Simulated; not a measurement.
**A scaling study of G0W0 on AlOCl (Pmmn)**

Aim: time one G0W0 calculation on AlOCl (Pmmn) in larger cells, without symmetry and on fewer threads.

Calculated with an electronic-structure code; G0W0 on LDA, plane waves, PAW.

### Step 1. The starting structure

The structure is orthorhombic, space group Pmmn (No. 59). The conventional cell has a = 3.141 Å, b = 3.619 Å, c = 7.926 Å, α = 90.00°, β = 90.00°, γ = 90.00°. Al has 4 O at 1.86 to 1.98 Å and 2 Cl at 2.29 Å nearest. Nearest to Cl lie 2 Al at 2.29 Å. O has 4 Al at 1.86 to 1.98 Å nearest. Farther neighbours and most contacts between anions are not listed.

The cell and positions are those that the Materials Project relaxed with its own functionals (PBE, PBE+U or r2SCAN), kept fixed. The default PAW set here is soft_2. Its files were made with PBE.

### Step 2. 6 atoms (1×1×1 cells), 4×4×2 mesh

Now the one-shot GW correction: screening in the RPA, then the self-energy of the levels asked for.

Contents of input.yaml:

```yaml
crystal:
  lattice:
    - [3.14144015, 0.0, 0.0]
    - [0.0, 3.61902334, 0.0]
    - [0.0, 0.0, 7.9259866]
  atoms:
    - { symbol: Al, position: [0.5, 0.0, 0.89637342] }
    - { symbol: Al, position: [0.0, 0.5, 0.10362658] }
    - { symbol: Cl, position: [0.0, 0.0, 0.68555088] }
    - { symbol: Cl, position: [0.5, 0.5, 0.31444912] }
    - { symbol: O, position: [0.5, 0.5, 0.95138875] }
    - { symbol: O, position: [0.0, 0.0, 0.04861125] }
kpoints:
  mp_grid: { grid: [4, 4, 2] }
hamiltonian:
  xc: lda
scf:
  occupations: { method: fixed }
gw:
  n_empty_bands: 95
  ecut_chi: 60.0
  qp_bands: [v1, c1]
  qp_kpoints: band_edges
  screening: { model: contour_deformation }
```

On the command line:

```console
$ dft run input.yaml --threads 16 --pin off --max-ram 36864MiB --backend cpu --events-out ev --progress --plain --runs-dir out
```

Numbers of over 12 decimals in the logs are rounded to 6 here.

The log of the run:

```text
Engine: dft, aarch64-unknown-linux-gnu
Pseudopotentials: kind: paw
Pseudopotential: Al, paw, valence charge 3, recommended cutoff 420 eV (normal), Al.paw
Pseudopotential: Cl, paw, valence charge 7, recommended cutoff 420 eV (normal), Cl.paw
Pseudopotential: O, paw, valence charge 6, recommended cutoff 420 eV (normal), O.paw
Functional definition: SPW92
  exchange = slater_x
  correlation = pw_c
Crystal: 6 atoms, lattice volume = 90.110 Å³
Basis set: ecut = 420 eV, 1745 PW (Γ)
Bands: 22, of which v1, the nominal top of the filled ones, is band 16 counted from 1 (15 counted from 0)
Symmetry: 8 space group operations
Space group: Pmmn (ITA 59), of the structure as read, at distance tolerance 4.5e-5 Å
k-points: 18 of 32
Non-local potential: Al, projectors of the file, l = 0: 2, l = 1: 2, l = 2: 1
Non-local potential: Cl, projectors of the file, l = 0: 2, l = 1: 2, l = 2: 2
Non-local potential: O, projectors of the file, l = 0: 2, l = 1: 2, l = 2: 1
PAW form: soft (Blöchl's): semilocal exchange-correlation on the pseudo side does not see the compensation charge
PAW frozen core: Al, regenerated for the run's functional, and the local potential with it (the file was generated under x = pbe(κ = 0.804, μ = 0.219515), c = pbe(β = 0.066725))
PAW frozen core: Cl, regenerated for the run's functional, and the local potential with it (the file was generated under x = pbe(κ = 0.804, μ = 0.219515), c = pbe(β = 0.066725))
PAW frozen core: O, regenerated for the run's functional, and the local potential with it (the file was generated under x = pbe(κ = 0.804, μ = 0.219515), c = pbe(β = 0.066725))
PAW one-centre angular grid: Al, 110 points (default); XC on 64 Gauss nodes
PAW one-centre angular grid: Cl, 110 points (default); XC on 64 Gauss nodes
PAW one-centre angular grid: O, 110 points (default); XC on 64 Gauss nodes
Initial density: superposition of atomic densities (neutral atoms: chi_scale 0, normalization atom), corrected by the library's trained network
Initial wavefunctions: pseudopotential atomic-orbital guess
Functional: x = slater, c = lda
SCF iter   1: F=—  HF=-4234.083886 eV  |F-HF|=—  |Δ(HF+E_count)|=         —  Δρ=1.07e-2  dr2=9.15e-2  ethr=1.77e-3  ⟨swp⟩=5.2  Hψ=1842  notcnv=0  defer=64
preconditioner: auto → none  [insulator: Δε(μ)=5.513 eV  Ē_g=14.378 eV  n_scr=16 (ndim 8)  ℏωp=22.1 eV  f_vac=0.053  ε∞_Penn≈3.4]
SCF iter   2: F=—  HF=-4234.060412 eV  |F-HF|=—  |Δ(HF+E_count)|=   2.35e-2  Δρ=5.54e-3  dr2=1.51e-2  ethr=2.86e-4  ⟨swp⟩=2.0  Hψ=859  notcnv=0  defer=69
SCF iter   3: F=—  HF=-4234.056045 eV  |F-HF|=—  |Δ(HF+E_count)|=   4.37e-3  Δρ=1.76e-3  dr2=1.61e-3  ethr=4.73e-5  ⟨swp⟩=2.0  Hψ=682  notcnv=0  defer=71
SCF iter   4: F=—  HF=-4234.055769 eV  |F-HF|=—  |Δ(HF+E_count)|=   2.76e-4  Δρ=6.81e-4  dr2=7.09e-4  ethr=5.03e-6  ⟨swp⟩=2.6  Hψ=639  notcnv=0  defer=72
SCF iter   5: F=—  HF=-4234.055588 eV  |F-HF|=—  |Δ(HF+E_count)|=   1.81e-4  Δρ=1.05e-4  dr2=8.55e-6  ethr=2.22e-6  ⟨swp⟩=2.0  Hψ=511  notcnv=0  defer=72
SCF iter   6: F=—  HF=-4234.055586 eV  |F-HF|=—  |Δ(HF+E_count)|=   1.93e-6  Δρ=2.81e-5  dr2=3.15e-7  ethr=2.67e-8  ⟨swp⟩=2.1  Hψ=635  notcnv=0  defer=38
SCF iter   7: F=-4234.055586 eV  HF=-4234.055587 eV  |F-HF|=9.37e-9  |Δ(HF+E_count)|=   7.96e-9  Δρ=5.62e-6  dr2=1.76e-8  ethr=3.13e-10  ⟨swp⟩=10.5  Hψ=1653  notcnv=0
SCF 1 converged in 7 iterations: F = -4234.055586 eV  dr2 = 1.76e-8
[...]
NSCF: frozen V_eff on 18 k-points
G₀W₀ screening: q 1/18
[... further progress lines ...]
SCF converged after 7 iterations
Free energy (F): -4234.055586 eV
Harris-Foulkes:  -4234.055587 eV  (|F-HF|=9.37e-9)
Internal energy: -4234.055586 eV  (E = F + TS)
E sigma→0 (E₀):  -4234.055586 eV
Fermi energy:    3.466725 eV
--- Per-component energies (eV) ---
  E_band       = -75.684594
  E_kinetic    = 731.578875
  E_local      = -1791.374712  (includes V_loc(G=0)·N_el)
  E_nonlocal   = 179.425521
  E_hartree    = 688.690745
  E_xc         = -439.772165
  E_vxc        = -493.674356  (∫ρ·V_xc dr)
  E_paw        = -2432.218791  (= ΣΔE_a)
  E_vpaw       = -79.025386  (= ΣTr[D̂ρ^β])
  E_aug_tail   = 0.005298  (compensation charges beyond the density's cutoff)
  E_ewald      = -1171.076617
  E_core_change = 0.686260  (= ΣΔE_core)
  E_smearing   = -0.000000  (= −TS)
  E_closure    = 0.000000  (closes the sum)
  Σ components = -4234.055586   (vs F -4234.055586, Δ=0.00e0)
--- Band table (eV; the first three rows and the last of 18) ---
  k-point 0: bands = [... 12 lower, 3.0153, 3.1401, 3.1566, 3.2157, 9.0363, 10.1898, 11.0503, 12.1002, ... 2 higher]
  k-point 1: bands = [... 12 lower, 2.9504, 3.1187, 3.1224, 3.2547, 9.9229, 10.1067, 10.9273, 11.8488, ... 2 higher]
  k-point 2: bands = [... 12 lower, 2.4939, 2.8412, 3.1684, 3.1861, 10.2094, 10.8945, 11.3140, 11.9708, ... 2 higher]
  k-point 17: bands = [... 12 lower, 2.3660, 2.3660, 2.5866, 2.5866, 10.3747, 10.3747, 11.1112, 11.1112, ... 2 higher]
--- G₀W₀: contour deformation, 5 samples at zero and on the imaginary axis and 1 off it, 32 q-points, 95 empty bands' worth ---
  eigenvalues of the whole cell's RPA ε∞ on this k-mesh (on a slab, of 1 + 4πα/V) = 2.7944, 2.8777, 3.4657; static W/v taken at q = 0 is 0.324557
  bands read: the sum over 111 bands ends inside a degenerate multiplet in 10 slots, whose members it reads at an even weight; the widest, k=4: bands 111 to 112 (counted from 1) at 1/2 each
  gw.qp_kpoints: band_edges: 12 of 18 stored k-points solved, in 1 pass; an edge of the gap read off the rows below is read off those points alone
    valence top: of the k-points left out ik 8 came nearest to being solved in a further pass, in band 16 (counted from 1, as in the quasiparticle table): it holds the edge there only if its correction is more favourable than any solved in that band by at least 0.373 eV; those differ by 0.253 eV
    conduction bottom: of the k-points left out ik 17 came nearest to being solved in a further pass, in band 17 (counted from 1, as in the quasiparticle table): it holds the edge there only if its correction is more favourable than any solved in that band by at least 1.338 eV; those differ by 0.523 eV
    ik  band        ε_KS         Σx   Σc(E_QP)       V_xc       Z   E_QP_lin       E_QP  E_QP is
     0    16      3.2157   -22.3060     3.0395   -18.2554  0.8126     2.1966     2.2046  root
     0    17      9.0363    -9.1586    -3.7243   -14.4127  0.8466    10.5812    10.5661  root
     1    16      3.2547   -21.6981     2.8509   -17.7839  0.8140     2.1826     2.1914  root
     1    17      9.9229   -10.6583    -3.8787   -16.3029  0.8386    11.7105    11.6888  root
     2    16      3.1861   -21.6308     2.8602   -17.6939  0.8136     2.1003     2.1094  root
     2    17     10.2094    -9.5487    -3.7780   -15.0644  0.8392    11.9686    11.9471  root
     3    16      3.2676   -21.7099     2.8441   -17.8042  0.8140     2.1973     2.2060  root
     3    17     10.4722    -9.9915    -3.8598   -15.6616  0.8380    12.3058    12.2825  root
     4    16      3.2173   -21.6233     2.8318   -17.7179  0.8139     2.1347     2.1437  root
     4    17     10.9212    -7.3514    -3.8897   -12.9829  0.8424    12.6853    12.6630  root
     5    16      3.2167   -21.6212     2.8315   -17.7159  0.8139     2.1340     2.1430  root
     5    17     11.0548    -8.2739    -3.8710   -13.9785  0.8385    12.9139    12.8884  root
     6    16      3.2385   -21.3169     3.0992   -16.9998  0.8076     2.0075     2.0207  root
     6    17     10.7467   -10.9586    -3.8753   -16.7688  0.8327    12.7098    12.6816  root
[...]
12    17     10.2177    -8.6519    -3.6386   -14.2009  0.8386    12.1544    12.1282  root
    13    16      3.4654   -21.5105     3.0755   -17.2261  0.8084     2.2437     2.2565  root
    13    17     10.2240    -8.7416    -3.6551   -14.3118  0.8377    12.1657    12.1391  root
    15    16      2.8795   -21.2343     3.2287   -16.7416  0.8058     1.6006     1.6156  root
    15    17     10.1428    -7.7676    -3.7262   -13.3492  0.8414    12.0227    11.9982  root
```

Run time: 4.3 s. Hardware: 16 threads of Arm Neoverse V2, shared host; peak memory 0.85 GiB; 46 s of CPU time.

The column dr2 measures how far the density is from self-consistency, as an energy; F and HF (Harris–Foulkes) agree once it is small.

Numbers from this step:

```yaml
bands_summed: 111
rpa_eps_infinity_on_this_mesh_eigenvalues: 2.794, 2.878, 3.466
plane_waves_in_the_screening_matrix: 85
q_points_in_the_mesh: 32
g0w0_gap_on_the_mesh: 8.308 eV
k_of_the_valence_top: -0.5, 0, 0
k_of_the_conduction_bottom: 0, 0, 0
starting_gap_on_the_mesh: 5.570 eV
z_at_the_valence_top: 0.8084
z_at_the_conduction_bottom: 0.8466
least_direct_g0w0_gap_on_the_computed_points: 8.361 eV
```

The gap on the mesh goes from 5.57 eV to 8.31 eV, a correction of +2.74 eV. Between the two edge states, bare exchange in place of the xc potential would open the gap by 9.54 eV, and correlation takes back 6.80 eV.

### Step 3. No symmetry, 4×4×2 mesh

Edit input.yaml of step 2 so:

```diff
@@ -12,2 +12,3 @@
     - { symbol: O, position: [0.0, 0.0, 0.04861125] }
+  symmetry: { detect: false }
 kpoints:
```

The log of the run:

```text
[...]
Crystal: 6 atoms, lattice volume = 90.110 Å³
Basis set: ecut = 420 eV, 1745 PW (Γ)
Bands: 22, of which v1, the nominal top of the filled ones, is band 16 counted from 1 (15 counted from 0)
Symmetry: 1 space group operations
k-points: 20 of 32 (time reversal used)
[...]
3    17     10.4722    -9.9915    -3.8598   -15.6616  0.8380    12.3058    12.2825  root
[...]
15    16      3.4654   -21.5105     3.0755   -17.2261  0.8084     2.2437     2.2565  root
    15    17     10.2240    -8.7416    -3.6551   -14.3118  0.8377    12.1657    12.1391  root
    17    16      2.8795   -21.2343     3.2287   -16.7416  0.8058     1.6006     1.6156  root
    17    17     10.1428    -7.7676    -3.7262   -13.3492  0.8414    12.0227    11.9982  root
[key lines of the parts left out:]
SCF converged after 7 iterations
Free energy (F): -4234.055586 eV
Fermi energy:    3.466729 eV
```

Wall time 6.8 s (16 threads); peak memory 1.2 GiB; 75 s of CPU time.

Numbers from this step:

```yaml
bands_summed: 111
rpa_eps_infinity_on_this_mesh_eigenvalues: 2.794, 2.878, 3.466
plane_waves_in_the_screening_matrix: 85
g0w0_gap_on_the_mesh: 8.308 eV
k_of_the_valence_top: -0.5, 0, 0
k_of_the_conduction_bottom: 0, 0, 0
starting_gap_on_the_mesh: 5.570 eV
least_direct_g0w0_gap_on_the_computed_points: 8.361 eV
```

Against the run with 4×4×2 mesh, 95 empty bands, screening to 60 eV, the gap moves by +0.000 eV.

### Step 4. 1 thread, 4×4×2 mesh

Edit input.yaml of step 3 so:

```diff
@@ -12,3 +12,2 @@
     - { symbol: O, position: [0.0, 0.0, 0.04861125] }
-  symmetry: { detect: false }
 kpoints:
```

On the command line:

```console
$ dft run input.yaml --threads 1 --pin off --max-ram 36864MiB --backend cpu --events-out ev --progress --plain --runs-dir out
```

The log of the run:

```text
[...]
Crystal: 6 atoms, lattice volume = 90.110 Å³
Basis set: ecut = 420 eV, 1745 PW (Γ)
Bands: 22, of which v1, the nominal top of the filled ones, is band 16 counted from 1 (15 counted from 0)
Symmetry: 8 space group operations
[...]
k-points: 18 of 32
[...]
3    17     10.4722    -9.9915    -3.8598   -15.6616  0.8380    12.3058    12.2825  root
[...]
13    16      3.4654   -21.5105     3.0755   -17.2261  0.8084     2.2437     2.2565  root
    13    17     10.2240    -8.7416    -3.6551   -14.3118  0.8377    12.1657    12.1391  root
    15    16      2.8795   -21.2343     3.2287   -16.7416  0.8058     1.6006     1.6156  root
    15    17     10.1428    -7.7676    -3.7262   -13.3492  0.8414    12.0227    11.9982  root
[key lines of the parts left out:]
SCF converged after 7 iterations
Free energy (F): -4234.055586 eV
Fermi energy:    3.466725 eV
```

Wall time 30 s (1 thread); peak memory 0.35 GiB.

(Unchanged from step 3.)

Against the run with 4×4×2 mesh, 95 empty bands, screening to 60 eV, the gap moves by +0.000 eV.

### Step 5. 2 threads, 4×4×2 mesh

input.yaml is that of step 4.

On the command line:

```console
$ dft run input.yaml --threads 2 --pin off --max-ram 36864MiB --backend cpu --events-out ev --progress --plain --runs-dir out
```

The log of the run:

```text
[...]
Crystal: 6 atoms, lattice volume = 90.110 Å³
Basis set: ecut = 420 eV, 1745 PW (Γ)
Bands: 22, of which v1, the nominal top of the filled ones, is band 16 counted from 1 (15 counted from 0)
Symmetry: 8 space group operations
[...]
k-points: 18 of 32
[...]
3    17     10.4722    -9.9915    -3.8598   -15.6616  0.8380    12.3058    12.2825  root
[...]
13    16      3.4654   -21.5105     3.0755   -17.2261  0.8084     2.2437     2.2565  root
    13    17     10.2240    -8.7416    -3.6551   -14.3118  0.8377    12.1657    12.1391  root
    15    16      2.8795   -21.2343     3.2287   -16.7416  0.8058     1.6006     1.6156  root
    15    17     10.1428    -7.7676    -3.7262   -13.3492  0.8414    12.0227    11.9982  root
[key lines of the parts left out:]
SCF converged after 7 iterations
Free energy (F): -4234.055586 eV
Fermi energy:    3.466725 eV
```

The job ended after 16 s (2 threads; peak memory 0.37 GiB; 31 s of CPU time).

(Unchanged from step 3.)

Against the run with 4×4×2 mesh, 95 empty bands, screening to 60 eV, the gap moves by +0.000 eV.

### Step 6. 4 threads, 4×4×2 mesh

input.yaml is that of step 5.

On the command line:

```console
$ dft run input.yaml --threads 4 --pin off --max-ram 36864MiB --backend cpu --events-out ev --progress --plain --runs-dir out
```

The log of the run:

```text
[...]
Crystal: 6 atoms, lattice volume = 90.110 Å³
Basis set: ecut = 420 eV, 1745 PW (Γ)
Bands: 22, of which v1, the nominal top of the filled ones, is band 16 counted from 1 (15 counted from 0)
Symmetry: 8 space group operations
[...]
k-points: 18 of 32
[...]
3    17     10.4722    -9.9915    -3.8598   -15.6616  0.8380    12.3058    12.2825  root
[...]
13    16      3.4654   -21.5105     3.0755   -17.2261  0.8084     2.2437     2.2565  root
    13    17     10.2240    -8.7416    -3.6551   -14.3118  0.8377    12.1657    12.1391  root
    15    16      2.8795   -21.2343     3.2287   -16.7416  0.8058     1.6006     1.6156  root
    15    17     10.1428    -7.7676    -3.7262   -13.3492  0.8414    12.0227    11.9982  root
[key lines of the parts left out:]
SCF converged after 7 iterations
Free energy (F): -4234.055586 eV
Fermi energy:    3.466725 eV
```

Wall time 9.2 s (4 threads); peak memory 0.44 GiB; 33 s of CPU time.

Numbers from this step:

- bands summed: 111
- RPA ε∞ on this mesh (eigenvalues): 2.794, 2.878, 3.466
- plane waves in the screening matrix: 85
- G0W0 gap on the mesh: 8.308 eV
- k of the valence top: -0.5, 0, 0
- k of the conduction bottom: 0, 0, 0
- starting gap on the mesh: 5.570 eV
- least direct G0W0 gap on the computed points: 8.361 eV

Against the run with 4×4×2 mesh, 95 empty bands, screening to 60 eV, the gap moves by +0.000 eV.

### Step 7. 8 threads, 4×4×2 mesh

input.yaml is that of step 6.

On the command line:

```console
$ dft run input.yaml --threads 8 --pin off --max-ram 36864MiB --backend cpu --events-out ev --progress --plain --runs-dir out
```

The log of the run:

```text
[...]
Crystal: 6 atoms, lattice volume = 90.110 Å³
Basis set: ecut = 420 eV, 1745 PW (Γ)
Bands: 22, of which v1, the nominal top of the filled ones, is band 16 counted from 1 (15 counted from 0)
Symmetry: 8 space group operations
[...]
k-points: 18 of 32
[...]
3    17     10.4722    -9.9915    -3.8598   -15.6616  0.8380    12.3058    12.2825  root
[...]
13    16      3.4654   -21.5105     3.0755   -17.2261  0.8084     2.2437     2.2565  root
    13    17     10.2240    -8.7416    -3.6551   -14.3118  0.8377    12.1657    12.1391  root
    15    16      2.8795   -21.2343     3.2287   -16.7416  0.8058     1.6006     1.6156  root
    15    17     10.1428    -7.7676    -3.7262   -13.3492  0.8414    12.0227    11.9982  root
[key lines of the parts left out:]
SCF converged after 7 iterations
Free energy (F): -4234.055586 eV
Fermi energy:    3.466725 eV
```

Run time: 5.8 s. Hardware: 8 threads; peak memory 0.57 GiB; 38 s of CPU time.

(Unchanged from step 3.)

Against the run with 4×4×2 mesh, 95 empty bands, screening to 60 eV, the gap moves by +0.000 eV.

### Step 8. 12 atoms (2×1×1 cells), 2×4×2 mesh

Contents of input.yaml:

```yaml
crystal:
  lattice:
    - [6.2828803, 0.0, 0.0]
    - [0.0, 3.61902334, 0.0]
    - [0.0, 0.0, 7.9259866]
  atoms:
    - { symbol: Al, position: [0.25, 0.0, 0.89637342] }
    - { symbol: Al, position: [0.0, 0.5, 0.10362658] }
    - { symbol: Cl, position: [0.0, 0.0, 0.68555088] }
    - { symbol: Cl, position: [0.25, 0.5, 0.31444912] }
    - { symbol: O, position: [0.25, 0.5, 0.95138875] }
    - { symbol: O, position: [0.0, 0.0, 0.04861125] }
    - { symbol: Al, position: [0.75, 0.0, 0.89637342] }
    - { symbol: Al, position: [0.5, 0.5, 0.10362658] }
    - { symbol: Cl, position: [0.5, 0.0, 0.68555088] }
    - { symbol: Cl, position: [0.75, 0.5, 0.31444912] }
    - { symbol: O, position: [0.75, 0.5, 0.95138875] }
    - { symbol: O, position: [0.5, 0.0, 0.04861125] }
kpoints:
  mp_grid: { grid: [2, 4, 2] }
hamiltonian:
  xc: lda
scf:
  occupations: { method: fixed }
gw:
  n_empty_bands: 190
  ecut_chi: 60.0
  qp_bands: [v1, c1]
  qp_kpoints: band_edges
  screening: { model: contour_deformation }
```

On the command line:

```console
$ dft run input.yaml --threads 16 --pin off --max-ram 36864MiB --backend cpu --events-out ev --progress --plain --runs-dir out
```

The log of the run:

```text
[...]
Crystal: 12 atoms, lattice volume = 180.220 Å³
Basis set: ecut = 420 eV, 3499 PW (Γ)
Bands: 44, of which v1, the nominal top of the filled ones, is band 32 counted from 1 (31 counted from 0)
Symmetry: 16 space group operations
[...]
k-points: 12 of 16
[...]
3    33     10.1428    -7.7675    -3.7263   -13.3491  0.8414    12.0226    11.9981  root
[...]
7    32      3.3402   -21.4951     3.1103   -17.1733  0.8077     2.1158     2.1288  root
     7    33     10.4910   -10.3459    -3.8428   -16.1705  0.8342    12.5019    12.4728  root
     9    32      3.0377   -22.4329     3.4156   -17.9036  0.8060     1.9130     1.9240  root
     9    33     11.1177    -9.9869    -3.9754   -16.0153  0.8311    13.2045    13.1707  root
[key lines of the parts left out:]
SCF converged after 7 iterations
Free energy (F): -8468.111173 eV
Fermi energy:    3.466802 eV
```

Run time: 11 s. Hardware: 16 threads; peak memory 2 GiB; 2.6 min of CPU time.

This step gave:

```yaml
bands_summed: 222
rpa_eps_infinity_on_this_mesh_eigenvalues: 2.794, 2.878, 3.466
plane_waves_in_the_screening_matrix: 193
g0w0_gap_on_the_mesh: 8.308 eV
k_of_the_valence_top: 0, 0, 0
k_of_the_conduction_bottom: 0, 0, 0
starting_gap_on_the_mesh: 5.570 eV
least_direct_g0w0_gap_on_the_computed_points: 8.308 eV
```

The gap on the mesh goes from 5.57 eV to 8.31 eV, a correction of +2.74 eV. Between the two edge states, bare exchange in place of the xc potential would open the gap by 9.54 eV, and correlation takes back 6.80 eV.

[end of part 1 of 2]

[Paths, hosts, dates, memory and timing lines, banners, echoed tables and standing remarks are left out of the program output.]

[Logs are printed without paths, hosts, clocks, repeated set-up lines and the standing remarks that a program may print on its own settings, such as how far it seeks lower states.]

[Runs of the session that timed out or met a known fault of the program may be left out.]

[Cells called generated may have been cut or substituted from an entry of the Crystallography Open Database or the Materials Project.]

[Hosts, paths, dates, database ids (printed as entryN), source tags and the programs' standing remarks are cut or masked in the printed files.]
